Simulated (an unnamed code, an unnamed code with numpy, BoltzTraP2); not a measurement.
**BN: deformation potentials from strained cells**

Aim: how do the band edges of BN move and split under small strains? The cell was relaxed beforehand at this level; its volume lies 7.3 % under that of the starting entry.

Main program and level: unnamed code; DFT LDA, scalar-relativistic, plane waves, PAW.

This is a report of a sequence of runs, with most program output left out.

## (1) The starting structure

It takes space group Fmm2 (No. 42, orthorhombic). Conventional cell: a = 2.490 Å, b = 6.556 Å, c = 4.307 Å, α = 90.00°, β = 90.00°, γ = 90.00°. Nearest to B lie 3 N at 1.44 Å. N has 3 B at 1.44 Å nearest. Farther neighbours and most contacts between anions are not listed.

As a file:

```cif
data_structure
_symmetry_space_group_name_H-M 'Fmm2'
_symmetry_Int_Tables_number 42
_cell_length_a 2.4902
_cell_length_b 6.5563
_cell_length_c 4.3066
_cell_angle_alpha 90.000
_cell_angle_beta 90.000
_cell_angle_gamma 90.000
_cell_volume 70.31
loop_
_atom_site_label
_atom_site_type_symbol
_atom_site_symmetry_multiplicity
_atom_site_Wyckoff_symbol
_atom_site_fract_x
_atom_site_fract_y
_atom_site_fract_z
_atom_site_occupancy
B1 B 4 a 0.50000 0.00000 0.50013 1
N1 N 4 a 0.50000 0.00000 0.16657 1
```

## (2) Tight relaxation

The runs that follow take small differences, which need a base closer to rest than an ordinary relaxation gives.

input.yaml reads:

```yaml
crystal:
  lattice:
    - [0.0, 3.2781428187, 2.1533148447]
    - [1.2451249236, 0.0, 2.1533148447]
    - [1.2451249236, 3.2781428187, 0.0]
  atoms:
    - { symbol: B, position: [0.000125787, 0.000125787, 0.999874213] }
    - { symbol: "N", position: [0.666574213, 0.666574213, 0.333425787] }
kpoints:
  mp_grid: { grid: [12, 12, 12] }
hamiltonian:
  xc: lda
scf:
  occupations: { method: fixed }
output:
  forces: true
  stress: true
  eigenvalues: true
relax:
  adjacent_minimum: "off"
  f_tol: 0.001
  max_steps: 60
  cell: { stress_tol: 0.01 }
```

The run is started by

```bash
$ dft run input.yaml --threads 2 --pin off --max-ram 5120MiB --backend cpu --events-out ev --progress --plain --runs-dir out
```

Elapsed: 7.5 s, on 2 threads of Arm Neoverse V2, shared host; peak memory 0.34 GiB.

Little changed from the start: no atom moved by 0.005 Å and no cell edge by 0.1 %.

This step gave:

```yaml
free_energy: -526.3434 eV
pressure: -0.001999 GPa
energy_per_atom: -263.1717 eV
volume_per_atom: 8.787 Å³
vbm_k: 0.4167, 0.3333, -0.1667
cbm_k: 0, -0.5, -0.5
gap_on_the_ground_state_mesh: 3.397 eV
direct_gap_on_the_ground_state_mesh: 4.444 eV
```

## (3) Curvature at the band edges

The curvature is taken from levels at small steps around each extremum, in 13 directions and at two step lengths.

input.yaml reads:

```yaml
crystal:
  lattice:
    - [0.0, 3.2774351242, 2.1533154933]
    - [1.2451253336, 0.0, 2.1533154933]
    - [1.2451253336, 3.2774351242, 0.0]
  atoms:
    - { symbol: B, position: [0.0001256928, 0.0001256928, 0.9998743072] }
    - { symbol: "N", position: [0.6665743072, 0.6665743072, 0.3334256928] }
kpoints:
  mp_grid: { grid: [12, 12, 12] }
hamiltonian:
  xc: lda
scf:
  occupations: { method: gaussian, width: 0.01 }
  n_extra_bands: 8
output:
  eigenvalues: true
  eigenstates:
    kpoints:
      - [0.0, -0.5, -0.5]
      - [0.0, -0.498414657, -0.498414657]
      - [0.00417296, -0.5, -0.49582704]
      - [0.002741686, -0.497258314, -0.5]
      - [0.002950728, -0.498878993, -0.495928265]
      - [-0.002950728, -0.498878993, -0.501829722]
      - [0.001938665, -0.496940328, -0.498878993]
      - [-0.001938665, -0.500817658, -0.498878993]
      [... 151 more points cut here ...]
checkpoint:
  read: start.run
  write: ck
  compress: false
  write_wavefunctions: false
  write_every: 100000
```

Elapsed: 3.9 s, on 2 threads; peak memory 0.33 GiB.

Numbers from this step:

| Quantity | Value |
| --- | --- |
| gap | 3.273 eV |
| least direct gap at the extrema | 4.988 eV |

Principal masses from central differences at 0.008 and 0.03 1/Å; none where several bands meet, where no mass tensor could be fitted or where the gap at the point is too small for a parabola; further search points (duplicates, points on the flank of a listed extremum, points without a mass tensor) are left out. Band extrema:

```csv
band,point,k1,k2,k3,valleys in the zone,degeneracy,E - E_VBM (eV),direct gap there (eV),m1 (m_e),m2 (m_e),m3 (m_e),DOS mass of one valley (m_e),conductivity mass (m_e),non-parabolicity (1/eV)
conduction,T,0,-0.5,-0.5,1,1,3.273,5.157,0.211,0.748,2.32,0.716,0.461,-
valence,"(-0.5,-0.64,-0.14)",0.4994,0.3644,-0.1362,2,1,0,4.988,0.653,0.766,1.87,0.978,0.89,-
```

The refined gap is 3.273 eV, 125 meV under the value on the ground-state mesh, which misses an extremum.

## (4) Strained cell: uniform, +0.5 %

Uniform scaling of the cell gives the volume potentials and the stiffness against it.

The cell differs from the one that the last finished run ended in (a 3.922 → 3.941 Å, b 2.487 → 2.500 Å, c 3.506 → 3.524 Å).

input.yaml reads:

```yaml
crystal:
  lattice:
    - [0.0, 3.2938222998, 2.1640820708]
    - [1.2513509603, 0.0, 2.1640820708]
    - [1.2513509603, 3.2938222998, 0.0]
  atoms:
    - { symbol: B, position: [0.0001256928, 0.0001256928, 0.9998743072] }
    - { symbol: "N", position: [0.6665743072, 0.6665743072, 0.3334256928] }
kpoints:
  mp_grid: { grid: [8, 8, 8] }
hamiltonian:
  xc: lda
scf:
  occupations: { method: gaussian, width: 0.01 }
  n_extra_bands: 6
output:
  forces: true
  stress: true
  eigenvalues: true
  eigenstates:
    kpoints:
      - [0.0, 0.5, 0.5]
      - [-0.499390606, 0.36444847, -0.134953793]
      - [-0.499390606, -0.364436813, 0.136160924]
  write_potential: true
  volumetric_format: npy
relax:
  adjacent_minimum: "off"
  f_tol: 0.002
  max_steps: 30
```

Run time: 1.2 s. Hardware: 2 threads; peak memory 0.27 GiB.

Hardly anything moved in the relaxation; the energy changed by under 0.2 meV an atom.

A gap read on the k-mesh alone can miss the band edges.

From the run's Fermi level; bands 1 to 4 are filled. Levels at the listed points:

```
     k1       k2      k3  band 2 (eV)  band 3 (eV)  band 4 (eV)  band 5 (eV)  band 6 (eV)  band 7 (eV)
      0      0.5     0.5       -10.59        -6.09       -3.478        1.643        8.063        12.77
-0.4994   0.3644  -0.135       -10.12       -8.606        -1.63        3.316        10.34        11.66
-0.4994  -0.3644  0.1362       -10.12       -8.606        -1.63        3.316        10.34        11.66
```

The pressure is -3.71 GPa.

## (5) Strained cell: uniform, -0.5 %

The opposite sign, so that central differences cancel the even orders.

The cell differs from the one that the last finished run ended in (a 3.941 → 3.902 Å, b 2.500 → 2.475 Å, c 3.524 → 3.488 Å).

input.yaml, as its differences from that of step 4:

```diff
@@ -2,5 +2,5 @@
   lattice:
-    - [0.0, 3.2938222998, 2.1640820708]
-    - [1.2513509603, 0.0, 2.1640820708]
-    - [1.2513509603, 3.2938222998, 0.0]
+    - [0.0, 3.2610479486, 2.1425489159]
+    - [1.2388997069, 0.0, 2.1425489159]
+    - [1.2388997069, 3.2610479486, 0.0]
   atoms:
```

Elapsed: 1.2 s, on 2 threads; peak memory 0.27 GiB.

No atom moved by 0.005 Å in the relaxation.

From the run's Fermi level; bands 1 to 4 are filled. Levels at the listed points:

| k1 | k2 | k3 | band 2 (eV) | band 3 (eV) | band 4 (eV) | band 5 (eV) | band 6 (eV) | band 7 (eV) |
| --- | --- | --- | --- | --- | --- | --- | --- | --- |
| 0 | 0.5 | 0.5 | -10.72 | -6.151 | -3.55 | 1.642 | 8.369 | 13.02 |
| -0.4994 | 0.3644 | -0.135 | -10.28 | -8.671 | -1.63 | 3.401 | 10.55 | 11.86 |
| -0.4994 | -0.3644 | 0.1362 | -10.28 | -8.671 | -1.63 | 3.401 | 10.55 | 11.86 |

The pressure is 3.92 GPa.

## (6) Strained cell: along x, +0.5 %

A stretch along x gives the potentials and stresses for that axis.

input.yaml, as its differences from that of step 5:

```diff
@@ -2,5 +2,5 @@
   lattice:
-    - [0.0, 3.2610479486, 2.1425489159]
-    - [1.2388997069, 0.0, 2.1425489159]
-    - [1.2388997069, 3.2610479486, 0.0]
+    - [0.0, 3.2774351242, 2.1533154933]
+    - [1.2513509603, 0.0, 2.1533154933]
+    - [1.2513509603, 3.2774351242, 0.0]
   atoms:
```

Run time: 3.4 s. Hardware: 2 threads; peak memory 0.28 GiB; 6.6 s of CPU time.

Hardly anything moved in the relaxation; the energy changed by under 0.2 meV an atom.

From the run's Fermi level; bands 1 to 4 are filled. Levels at the listed points:

```csv
k1,k2,k3,band 2 (eV),band 3 (eV),band 4 (eV),band 5 (eV),band 6 (eV),band 7 (eV)
0,0.5,0.5,-10.62,-6.179,-3.492,1.646,8.014,12.81
-0.4994,0.3644,-0.135,-10.17,-8.656,-1.637,3.322,10.4,11.7
-0.4994,-0.3644,0.1362,-10.17,-8.656,-1.637,3.322,10.4,11.7
```

## (7) Strained cell: along x, -0.5 %

The same strain reversed: the difference of the two runs gives the linear term.

input.yaml, as its differences from that of step 6:

```diff
@@ -3,4 +3,4 @@
     - [0.0, 3.2774351242, 2.1533154933]
-    - [1.2513509603, 0.0, 2.1533154933]
-    - [1.2513509603, 3.2774351242, 0.0]
+    - [1.2388997069, 0.0, 2.1533154933]
+    - [1.2388997069, 3.2774351242, 0.0]
   atoms:
```

It took 3.7 s on 2 threads; peak memory 0.28 GiB.

No atom moved by 0.005 Å in the relaxation.

From the run's Fermi level; bands 1 to 4 are filled. Levels at the listed points:

```csv
k1,k2,k3,band 2 (eV),band 3 (eV),band 4 (eV),band 5 (eV),band 6 (eV),band 7 (eV)
0,0.5,0.5,-10.69,-6.06,-3.535,1.639,8.42,12.97
-0.4994,0.3644,-0.135,-10.23,-8.62,-1.622,3.395,10.48,11.82
-0.4994,-0.3644,0.1362,-10.23,-8.62,-1.622,3.395,10.48,11.82
```

## (8) Strained cell: along y, +0.5 %

A stretch along y gives the potentials and stresses for that axis.

The cell differs from the one that the last finished run ended in (a 3.922 → 3.935 Å, c 3.504 → 3.521 Å; other edges change by under 0.2 %).

input.yaml, as its differences from that of step 7:

```diff
@@ -2,5 +2,5 @@
   lattice:
-    - [0.0, 3.2774351242, 2.1533154933]
-    - [1.2388997069, 0.0, 2.1533154933]
-    - [1.2388997069, 3.2774351242, 0.0]
+    - [0.0, 3.2938222998, 2.1533154933]
+    - [1.2451253336, 0.0, 2.1533154933]
+    - [1.2451253336, 3.2938222998, 0.0]
   atoms:
```

It took 1.2 s on 2 threads; peak memory 0.27 GiB; 2.3 s of CPU time.

From the run's Fermi level; bands 1 to 4 are filled. Levels at the listed points:

| k1 | k2 | k3 | band 2 (eV) | band 3 (eV) | band 4 (eV) | band 5 (eV) | band 6 (eV) | band 7 (eV) |
| --- | --- | --- | --- | --- | --- | --- | --- | --- |
| 0 | 0.5 | 0.5 | -10.66 | -6.125 | -3.5 | 1.659 | 8.215 | 12.84 |
| -0.4994 | 0.3644 | -0.135 | -10.2 | -8.645 | -1.644 | 3.342 | 10.43 | 11.74 |
| -0.4994 | -0.3644 | 0.1362 | -10.2 | -8.645 | -1.644 | 3.342 | 10.43 | 11.74 |

## (9) Strained cell: along y, -0.5 %

The cell differs from the one that the last finished run ended in (a 3.935 → 3.908 Å, c 3.521 → 3.491 Å, β 38.5 → 38.8°, γ 61.7 → 61.5°).

input.yaml, as its differences from that of step 8:

```diff
@@ -2,5 +2,5 @@
   lattice:
-    - [0.0, 3.2938222998, 2.1533154933]
+    - [0.0, 3.2610479486, 2.1533154933]
     - [1.2451253336, 0.0, 2.1533154933]
-    - [1.2451253336, 3.2938222998, 0.0]
+    - [1.2451253336, 3.2610479486, 0.0]
   atoms:
```

Elapsed: 1.2 s, on 2 threads; peak memory 0.27 GiB; 2.3 s of CPU time.

From the run's Fermi level; bands 1 to 4 are filled. Levels at the listed points:

```
     k1       k2      k3  band 2 (eV)  band 3 (eV)  band 4 (eV)  band 5 (eV)  band 6 (eV)  band 7 (eV)
      0      0.5     0.5       -10.64       -6.117       -3.528        1.627        8.215        12.94
-0.4994   0.3644  -0.135        -10.2       -8.633       -1.616        3.375        10.46        11.78
-0.4994  -0.3644  0.1362        -10.2       -8.633       -1.616        3.375        10.46        11.78
```

## (10) Strained cell: along z, +0.5 %

A stretch along z gives the potentials and stresses for that axis.

The cell differs from the one that the last finished run ended in (a 3.908 → 3.927 Å, b 2.487 → 2.497 Å, c 3.491 → 3.506 Å).

input.yaml, as its differences from that of step 9:

```diff
@@ -2,5 +2,5 @@
   lattice:
-    - [0.0, 3.2610479486, 2.1533154933]
-    - [1.2451253336, 0.0, 2.1533154933]
-    - [1.2451253336, 3.2610479486, 0.0]
+    - [0.0, 3.2774351242, 2.1640820708]
+    - [1.2451253336, 0.0, 2.1640820708]
+    - [1.2451253336, 3.2774351242, 0.0]
   atoms:
```

Wall time 3.7 s (2 threads); peak memory 0.28 GiB.

From the run's Fermi level; bands 1 to 4 are filled. Levels at the listed points:

| k1 | k2 | k3 | band 2 (eV) | band 3 (eV) | band 4 (eV) | band 5 (eV) | band 6 (eV) | band 7 (eV) |
| --- | --- | --- | --- | --- | --- | --- | --- | --- |
| 0 | 0.5 | 0.5 | -10.62 | -6.028 | -3.513 | 1.624 | 8.264 | 12.9 |
| -0.4994 | 0.3644 | -0.135 | -10.15 | -8.583 | -1.609 | 3.369 | 10.39 | 11.74 |
| -0.4994 | -0.3644 | 0.1362 | -10.15 | -8.583 | -1.609 | 3.369 | 10.39 | 11.74 |

## (11) Strained cell: along z, -0.5 %

The cell differs from the one that the last finished run ended in (a 3.927 → 3.916 Å, b 2.497 → 2.478 Å, β 38.7 → 38.5°, γ 61.5 → 61.8°).

input.yaml, as its differences from that of step 10:

```diff
@@ -2,4 +2,4 @@
   lattice:
-    - [0.0, 3.2774351242, 2.1640820708]
-    - [1.2451253336, 0.0, 2.1640820708]
+    - [0.0, 3.2774351242, 2.1425489159]
+    - [1.2451253336, 0.0, 2.1425489159]
     - [1.2451253336, 3.2774351242, 0.0]
```

Wall time 3.5 s (2 threads); peak memory 0.28 GiB; 6.6 s of CPU time.

From the run's Fermi level; bands 1 to 4 are filled. Levels at the listed points:

```
     k1       k2      k3  band 2 (eV)  band 3 (eV)  band 4 (eV)  band 5 (eV)  band 6 (eV)  band 7 (eV)
      0      0.5     0.5       -10.69       -6.216       -3.515        1.662        8.165        12.89
-0.4994   0.3644  -0.135       -10.25       -8.695       -1.652        3.347         10.5        11.77
-0.4994  -0.3644  0.1362       -10.25       -8.695       -1.652        3.347         10.5        11.77
```

## (12) Deformation potentials

Levels of different cells share no zero. Differences between bands need none; single edges are taken against the potential at the nuclei.

This step: DFT LDA, scalar-relativistic, plane waves, PAW (unnamed code with numpy post-processing).

This step gave:

```yaml
conduction_volume_potential: 3.154 eV, from the electrostatic potential at the nuclei
valence_volume_potential: 3.118 eV, from the electrostatic potential at the nuclei
longitudinal_constants: 909.4, 27.4, 915.5 GPa, along x, y and z of the run's Cartesian frame, ions relaxed
modulus_for_uniform_scaling_voigt: 254.2 GPa
bulk_modulus: 26 GPa
volume_deformation_potential_of_the_gap: 0.036 eV, dE_gap/dlnV
```

Central differences at +-0.005; hydro per unit volume strain; mean over a degenerate set; potential at the nuclei: smooth potential under a Gaussian of 0.2 Å, mean over atoms; neither reference gives absolute potentials. Deformation, by row:

```
strain        band               point  kx (Å⁻¹)  ky (Å⁻¹)  kz (Å⁻¹)  dE/d(strain), from the electrostatic potential at the nuclei (eV)  the same from the deepest semicore band (eV)  lowest branch less the mean (eV)  highest branch less the mean (eV)
 hydro  conduction                   T         0     0.959    -1.459                                                              3.154                                             -                                 -                                  -
 hydro     valence  (-0.5,-0.64,-0.14)    -0.684     0.001    -1.459                                                              3.118                                             -                                 -                                  -
    xx  conduction                   T         0     0.959    -1.459                                                              8.275                                             -                                 -                                  -
    xx     valence  (-0.5,-0.64,-0.14)    -0.684     0.001    -1.459                                                              6.063                                             -                                 -                                  -
    yy  conduction                   T         0     0.959    -1.459                                                              4.341                                             -                                 -                                  -
    yy     valence  (-0.5,-0.64,-0.14)    -0.684     0.001    -1.459                                                             -1.638                                             -                                 -                                  -
    zz  conduction                   T         0     0.959    -1.459                                                             -3.149                                             -                                 -                                  -
    zz     valence  (-0.5,-0.64,-0.14)    -0.684     0.001    -1.459                                                              4.924                                             -                                 -                                  -
```

One per cent more volume, by uniform scaling, moves the gap of 3.27 eV by +0 meV.

## (13) Outcome

| Quantity | Value |
| --- | --- |
| conduction volume potential | 3.154 eV, from the electrostatic potential at the nuclei |
| valence volume potential | 3.118 eV, from the electrostatic potential at the nuclei |
| longitudinal constants | 909.4, 27.4, 915.5 GPa, along x, y and z of the run's Cartesian frame, ions relaxed |
| modulus for uniform scaling (Voigt) | 254.2 GPa |
| bulk modulus | 26 GPa |
| volume deformation potential of the gap | 0.036 eV, dE_gap/dlnV |

What this shows: The gap changes by 0.04 eV per unit of uniform volume strain; no pressure coefficient is given, since the simple scheme used here fails for monoclinic and triclinic cells, for very soft cells and where levels near the edge can cross. The gap hardly moves with uniform scaling of the cell. Differences between bands need no reference. Shifts of a single edge depend on the reference, and the one used here is not absolute.

[Launcher and loader lines and one remark on files are left out of these logs.]

[Logs are printed without paths, hosts, clocks, repeated set-up lines and the standing remarks that a program may print on its own settings, such as how far it seeks lower states.]

[Hosts, paths, dates, database ids (printed as entryN), source tags and the programs' standing remarks are cut or masked in the printed files.]
